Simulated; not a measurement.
# LuAlO3 (Pnma): the dielectric response by several routes

How strongly does LuAlO3 (Pnma) screen? Routes: perturbation theory, a sum over states and the RPA step of G0W0.

Main program and level: unnamed code; linear response on LDA, plane waves, PAW.

Most raw output is cut from this account.

In doubt: one-shot GW on d or f shells is unsure (step 4), so the values of those runs are not to be relied on.

**1. The structure**

The structure is orthorhombic, space group Pnma (No. 62). Conventional cell: a = 5.362 Å, b = 7.360 Å, c = 5.120 Å, α = 90.00°, β = 90.00°, γ = 90.00°. Nearest to Lu lie 8 O at 2.19 to 2.59 Å. Al has 6 O at 1.92 to 1.94 Å nearest. Nearest to O lie 2 Al at 1.92 Å and 2 Lu at 2.19 to 2.25 Å. Nearest to O lie 2 Al at 1.92 to 1.94 Å and 3 Lu at 2.23 to 2.59 Å. Farther neighbours and most contacts between anions are not listed.

The cell and positions are those that the Materials Project relaxed with its own functionals (PBE, PBE+U or r2SCAN), kept fixed. Spin-orbit coupling is left out unless a step names it. The default PAW set here is soft_2. Its files were made with PBE.

**2. Response to a homogeneous field**

ε∞ sets how strongly the crystal screens. Perturbation theory gives it with local fields and without a sum over empty bands.

This step: dielectric response by perturbation theory, LDA, plane waves, PAW.

Input file input.yaml:

```yaml
crystal:
  lattice:
    - [5.361787, 0.0, 0.0]
    - [0.0, 7.36044, 0.0]
    - [0.0, 0.0, 5.119996]
  atoms:
    - { symbol: Lu, position: [0.936424, 0.75, 0.017124] }
    - { symbol: Lu, position: [0.436424, 0.75, 0.482876] }
    - { symbol: Lu, position: [0.563576, 0.25, 0.517124] }
    - { symbol: Lu, position: [0.063576, 0.25, 0.982876] }
    - { symbol: Al, position: [0.5, 0.0, 0.0] }
    - { symbol: Al, position: [0.5, 0.5, 0.0] }
    - { symbol: Al, position: [0.0, 0.0, 0.5] }
    - { symbol: Al, position: [0.0, 0.5, 0.5] }
    - { symbol: O, position: [0.46717, 0.25, 0.102102] }
    - { symbol: O, position: [0.200364, 0.552919, 0.198775] }
    - { symbol: O, position: [0.200364, 0.947081, 0.198775] }
    - { symbol: O, position: [0.700364, 0.947081, 0.301225] }
    - { symbol: O, position: [0.700364, 0.552919, 0.301225] }
    - { symbol: O, position: [0.96717, 0.25, 0.397898] }
    - { symbol: O, position: [0.03283, 0.75, 0.602102] }
    - { symbol: O, position: [0.299636, 0.052919, 0.698775] }
    - { symbol: O, position: [0.299636, 0.447081, 0.698775] }
    - { symbol: O, position: [0.799636, 0.052919, 0.801225] }
    - { symbol: O, position: [0.799636, 0.447081, 0.801225] }
    - { symbol: O, position: [0.53283, 0.75, 0.897898] }
kpoints:
  mp_grid: { grid: [4, 4, 4] }
hamiltonian:
  xc: lda
scf:
  occupations: { method: fixed }
dielectric: {}
```

Launch:

```
> dft run input.yaml --threads 24 --pin off --max-ram 82944MiB --backend cuda --events-out ev --progress --plain --runs-dir out --devices 1 --max-vram 78GiB
```

The job ended after 13 s (1 × NVIDIA GB200 (shared by 2 runs) with 24 threads of Arm Neoverse V2, shared host; peak memory 4.5 GiB).

Numbers from this step:

* stated error of ε∞: 0.014

One over ε∞ averages 0.24, near the quarter of exact exchange in PBE0.

High-frequency dielectric tensor:

```
4.14 0.00 0.00
0.00 4.04 0.00
0.00 0.00 4.21
```

Born effective charge (e), principal values of the symmetric part by kind of site:

```tsv
atom	atoms with these values	low	middle	high	mean
Lu1	4	3.53	3.77	3.96	3.75
Al5	4	2.85	3.05	3.14	3.01
O9	4	-2.64	-2.26	-1.88	-2.26
O10	8	-2.43	-2.30	-2.02	-2.25
```

In full for Al5:

```
 3.04 -0.07 -0.21
-0.02  3.01 -0.15
-0.03  0.02  2.99
```

**3. Independent-particle spectrum**

The independent-particle spectrum shows where the oscillator strength lies, before excitons and local fields.

This step: independent-particle optics on LDA, plane waves, PAW.

input.yaml, as its differences from that of step 2:

```diff
@@ -32,2 +32,4 @@
   occupations: { method: fixed }
-dielectric: {}
+  n_extra_bands: 138
+output:
+  optics: { e_range: [0, 25], de: 0.1, sigma: 0.2 }
```

It took 16 s on 1 × NVIDIA GB200 (shared by 2 runs) with 24 threads; peak memory 5.7 GiB.

This step gave:

```
ε∞ without local fields (xx, yy, zz)                                   : 4.407, 4.287, 4.466
electrons in the f-sum (xx, yy, zz)                                    : 100.8, 100.5, 100.7
bands in the explicit sum (the static value is completed to all bands) : 230
```

The sum gives ε∞ = 4.41, 4.29 and 4.47 without local fields.

Independent particles, no local fields, Gaussian width 0.2 eV. ε₂ against photon energy; read off at these points:

```tsv
photon energy (eV)	xx	yy	zz
5.00	0	0	0
5.50	0.0204	0.0359	0.0161
6.00	0.437	0.377	0.547
6.50	1.94	0.837	2.11
7.00	4.84	2.92	6.84
7.30	6.07	4.71	8.59
7.50	6.99	5.92	7.99
7.70	7.47	6.54	7.38
8.00	6.57	8.22	6.51
8.20	6.23	9.02	6.32
8.50	6.42	7.96	6.71
9.00	6.55	6.32	6.13
9.50	7.07	7.44	5.74
9.60	7.13	7.22	5.68
10.00	6.01	5.53	5.30
10.50	5.32	4.56	4.78
11.00	4.08	3.35	3.55
11.50	3.09	2.98	3.06
12.00	2.99	2.94	2.57
12.50	2.28	2.51	2.40
13.00	2.15	2.28	2.38
13.50	2.50	2.14	2.41
14.00	2.28	2.57	2.68
14.50	2.85	3.39	2.63
15.00	3.18	2.98	2.93
15.50	3.15	3.00	3.11
16.00	3.45	3.06	3.38
16.50	2.69	2.46	2.72
17.00	2.42	2.18	2.43
17.50	2.01	1.83	2.15
18.00	1.69	1.52	1.74
18.50	1.45	1.57	1.51
19.00	1.36	1.66	1.47
19.50	1.26	1.35	1.29
20.00	1.25	1.43	1.4
20.50	1.17	1.32	1.19
21.00	0.924	1.06	0.828
21.50	0.714	0.843	0.700
22.00	0.734	0.739	0.810
22.50	0.793	0.781	0.832
23.00	0.696	0.659	0.711
23.50	0.685	0.666	0.624
24.00	0.657	0.617	0.544
24.50	0.585	0.587	0.483
25.00	0.550	0.577	0.469
```

The loss function has structure finer than the step of the table below, so its rows give means over 1 eV, whole bins alone (the curve runs from 0 to 25 eV). Peaks (eV: height): xx 12.7: 0.461, 21.7: 1.47; yy 21.8: 1.36, 22.8: 1.35; zz 21.5: 1.41, 23.9: 1.42.

Independent particles, no local fields, Gaussian width 0.2 eV. Table of loss function by photon energy; means over each step:

```tsv
photon energy (eV)	xx	yy	zz
5	3.7e-5	8.1e-5	2.6e-5
6	0.00839	0.00716	0.00868
7	0.0465	0.0320	0.0516
8	0.0981	0.0755	0.112
9	0.121	0.127	0.145
10	0.162	0.177	0.183
11	0.247	0.287	0.272
12	0.355	0.349	0.373
13	0.397	0.394	0.373
14	0.337	0.296	0.325
15	0.291	0.314	0.310
16	0.309	0.346	0.306
17	0.406	0.458	0.403
18	0.551	0.631	0.534
19	0.726	0.635	0.689
20	0.806	0.707	0.730
21	1.06	0.920	1.13
22	1.28	1.26	1.19
23	1.23	1.28	1.32
24	1.20	1.18	1.36
```

Independent particles, no local fields, Gaussian width 0.2 eV. ε₁ against photon energy:

```tsv
photon energy (eV)	xx	yy	zz
0.0	4.33	4.21	4.39
0.5	4.34	4.22	4.40
1.0	4.37	4.24	4.43
1.5	4.41	4.29	4.48
2.0	4.48	4.35	4.55
2.5	4.57	4.43	4.65
3.0	4.69	4.54	4.78
3.5	4.85	4.69	4.95
4.0	5.06	4.88	5.18
4.5	5.35	5.13	5.50
5.0	5.76	5.49	5.96
5.5	6.46	6.09	6.74
6.0	7.48	6.76	8.00
6.5	9.18	8.10	10.1
7.0	8.89	9.06	9.46
7.5	7.24	8.61	4.98
8.0	4.39	7.08	3.57
8.5	4.01	2.72	3.12
9.0	3.38	2.88	2.03
9.5	2.16	1.37	1.42
10.0	0.206	-0.208	0.765
10.5	-0.0248	-0.344	-0.158
11.0	-0.586	-0.147	-0.0125
11.5	-0.102	0.305	-0.0386
12.0	-0.0431	0.313	0.298
12.5	0.170	0.466	0.595
13.0	0.945	0.724	0.895
13.5	0.947	1.14	1.13
14.0	1.04	1.46	1.14
14.5	1.42	1.12	0.995
15.0	0.890	0.475	1.09
15.5	0.612	0.436	0.904
16.0	0.0290	-0.00696	0.163
16.5	-0.453	-0.311	-0.327
17.0	-0.532	-0.284	-0.333
17.5	-0.546	-0.357	-0.465
18.0	-0.496	-0.123	-0.505
18.5	-0.330	0.152	-0.269
19.0	-0.263	-0.0231	-0.261
19.5	-0.0806	-0.0176	-0.0588
20.0	-0.0960	0.0593	-0.159
20.5	-0.108	-0.167	-0.319
21.0	-0.210	-0.181	-0.198
21.5	-0.0201	-0.103	0.0706
22.0	0.240	0.156	0.252
22.5	0.239	0.156	0.140
23.0	0.229	0.251	0.160
23.5	0.351	0.336	0.249
24.0	0.328	0.349	0.303
24.5	0.380	0.424	0.395
25.0	0.453	0.479	0.534
```

**4. RPA screening from the G0W0 run**

Now the one-shot GW correction: screening in the RPA, then the self-energy of the levels asked for.

This step: G0W0 on LDA, plane waves, PAW.

input.yaml, as its differences from that of step 3:

```diff
@@ -27,3 +27,3 @@
 kpoints:
-  mp_grid: { grid: [4, 4, 4] }
+  mp_grid: { grid: [4, 2, 4] }
 hamiltonian:
@@ -32,4 +32,7 @@
   occupations: { method: fixed }
-  n_extra_bands: 138
-output:
-  optics: { e_range: [0, 25], de: 0.1, sigma: 0.2 }
+gw:
+  n_empty_bands: 928
+  ecut_chi: 160.0
+  qp_bands: [v4, c4]
+  qp_kpoints: band_edges
+  screening: { model: contour_deformation }
```

It took 47 s on 1 × NVIDIA GB200 (shared by 2 runs) with 24 threads; peak memory 4.8 GiB.

This step gave:

```yaml
bands_summed: 1020
rpa_eps_infinity_on_this_mesh_eigenvalues: 3.912, 4.010, 4.075
plane_waves_in_the_screening_matrix: 939
g0w0_gap_on_the_mesh: 7.792 eV
k_of_the_valence_top: 0, 0, 0
k_of_the_conduction_bottom: 0, 0, 0
starting_gap_on_the_mesh: 5.618 eV
least_direct_g0w0_gap_on_the_computed_points: 7.792 eV
```

The gap on the mesh goes from 5.62 eV to 7.79 eV, a correction of +2.17 eV. Between the two edge states, bare exchange in place of the xc potential would open the gap by 10.92 eV, and correlation takes back 8.75 eV.

Mean over the mesh in bins of 0.25 1/Å. The static inverse dielectric function, diagonal by length of q+G:

```tsv
length of q+G (Å⁻¹)	static inverse dielectric function, diagonal
0.30	0.261
0.54	0.293
0.77	0.329
1.28	0.433
1.52	0.486
1.77	0.539
2.01	0.587
2.25	0.633
2.75	0.717
3.01	0.755
3.25	0.786
3.50	0.813
3.75	0.836
4.00	0.856
4.50	0.889
4.75	0.903
5.00	0.917
5.25	0.928
5.51	0.939
6.00	0.956
6.25	0.963
6.43	0.967
```

**5. The values together**

Times are wall times on 1 × NVIDIA GB200 (shared by 2 runs) with 24 threads of Arm Neoverse V2, shared host, good to a factor of about two.

```tsv
method	mesh	ε∞, low	middle	high	mean	time
perturbation theory (local fields and xc kernel)	4×4×4 (response on 144 points)	4.04	4.14	4.21	4.13	13 s
sum over states (no local fields)	4×4×4	4.29	4.41	4.47	4.39	16 s
RPA with local fields, on the GW mesh	4×2×4	3.91	4.01	4.08	4.00	47 s
```

**6. What came out**

```yaml
perturbation_theory_local_fields_and_xc_kernel: 4.04, 4.14, 4.21
sum_over_states_no_local_fields: 4.29, 4.41, 4.47
rpa_with_local_fields_on_the_gw_mesh: 3.91, 4.01, 4.08
```

What this shows: Mean Born effective charge: Lu1 3.75, Al5 3.01, O9 -2.26, O10 -2.25 e. The most distinct maxima of the ε₂ (xx) lie at 7.7 and 16.0 eV, the highest at 7.7 eV. The most distinct maxima of the loss function (xx) lie at 12.7 and 21.7 eV, the highest at 21.7 eV. The sum without local fields gives 4.39 in the mean against 4.13 by perturbation theory; local fields lower ε∞ and the xc kernel gives part of it back, though the sum also carries the error of its own mesh. The RPA values on the 4×2×4 mesh average 0.97 times those of perturbation theory (means 4.00 and 4.13). Without the xc kernel RPA should lie a little lower, as the mean does. LDA usually puts the gap too low, which tends to raise ε∞. Ions are clamped, so the lattice part of the static constant is not in these numbers.

[Paths, hosts, dates, memory and timing lines, banners, echoed tables and standing remarks are left out of the program output.]

[Logs are printed without paths, hosts, clocks, repeated set-up lines and the standing remarks that a program may print on its own settings, such as how far it seeks lower states.]

[Runs of the session that timed out or met a known fault of the program may be left out.]

[Cells called generated may have been cut or substituted from an entry of the Crystallography Open Database or the Materials Project.]

[Hosts, paths, dates, database ids (printed as entryN), source tags and the programs' standing remarks are cut or masked in the printed files.]
